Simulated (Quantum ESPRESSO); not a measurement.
Two runs for the Nd L₃ edge of atom 1 in Nd2O3 (P-3m1). Run A: Quantum ESPRESSO XSpectra, LDA, full core hole (charged cell), 15-atom cell with 6.7 Å between holes, 4×4×4 k points, dipole transitions, Lorentzian half width 0.4 eV, without spin-orbit coupling. Run B differs in one choice.

Energy from the lowest empty level; intensity scaled to a mean of 1 over the first 20 eV:

```csv
E (eV),A,B
-2.00,0.19,0.15
-1.25,0.34,0.26
-0.50,0.94,0.65
0.25,3.57,2.25
1.00,2.58,2.80
1.75,2.60,2.92
2.50,3.42,2.33
3.25,2.00,2.99
4.00,1.76,2.21
4.75,1.46,1.51
5.50,0.76,0.83
6.25,0.55,0.54
7.00,0.42,0.44
7.75,0.38,0.39
8.50,0.37,0.37
9.25,0.40,0.38
10.00,0.38,0.38
10.75,0.44,0.42
11.50,0.51,0.50
12.25,0.47,0.42
13.00,0.47,0.48
13.75,0.61,0.55
14.50,0.63,0.71
15.25,0.60,0.57
16.00,0.49,0.46
16.75,0.48,0.47
17.50,0.48,0.50
18.25,0.56,0.49
19.00,0.62,0.60
19.75,0.51,0.45
20.50,0.45,0.43
21.25,0.38,0.43
22.00,0.42,0.41
22.75,0.43,0.39
23.50,0.47,0.53
24.25,0.61,0.57
25.00,0.65,0.56
25.75,0.63,0.51
26.50,0.59,0.60
27.25,0.61,0.73
28.00,0.65,0.72
28.75,0.75,0.71
29.50,0.70,0.63
30.25,0.67,0.66
31.00,0.72,0.61
31.75,0.68,0.55
```

**Question.** What was changed?
a) the radius of the reconstruction
b) the size of the supercell
c) the broadening
d) the volume of the cell

(b): run B changes the supercell atoms from 15 to 5, and the k mesh follows the cell. The scaled spectrum changes by 27 % r.m.s. The highest intensity below 24 eV goes from 0.4 eV (3.65) to 1.4 eV (3.18). Other settings could leave a like mark; this is the one that was changed.

Measured cost of this study's runs, whether or not they are used above (LDA, Nd2O3, cutoff 47 Ry), all on 4 MPI ranks of AMD EPYC 9R45 (Zen 5), shared host:

| program | run | atoms | k-mesh | core hole | wall time |
| --- | --- | --- | --- | --- | --- |
| Quantum ESPRESSO's pw.x | SCF | 5 | 8×8×5 | – | 12 s |
| Quantum ESPRESSO's pw.x | SCF | 15 | 4×4×4 | FCH | 43 s |
| Quantum ESPRESSO's xspectra.x | absorption spectrum | 15 | 4×4×4 | FCH | 5 min |
| Quantum ESPRESSO's pw.x | SCF (altered settings) | 5 | 5×5×3 | FCH | 6.3 s |
| Quantum ESPRESSO's xspectra.x | absorption spectrum (altered settings) | 5 | 5×5×3 | FCH | 45 s |

Each time is that of one step. Some steps read the files of earlier runs, which need not all be listed here.

[Banner, clock and machine lines of the logs are left out without a mark of their own.]

[Logs are printed without paths, hosts, clocks, repeated set-up lines and the standing remarks that a program may print on its own settings, such as how far it seeks lower states.]

[Hosts, paths, dates, database ids (printed as entryN), source tags and the programs' standing remarks are cut or masked in the printed files.]

[Lists of maxima count a maximum above −3 eV only where it reaches 4 % of the highest in the window and stands out from its surroundings by 2 % of it (1.5 % where it reaches 55 %); shoulders and weaker maxima are passed over, and of the rest the first, up to two pre-edge ones and the few strongest are named.]

[This study's Quantum ESPRESSO runs used version 7.5.]
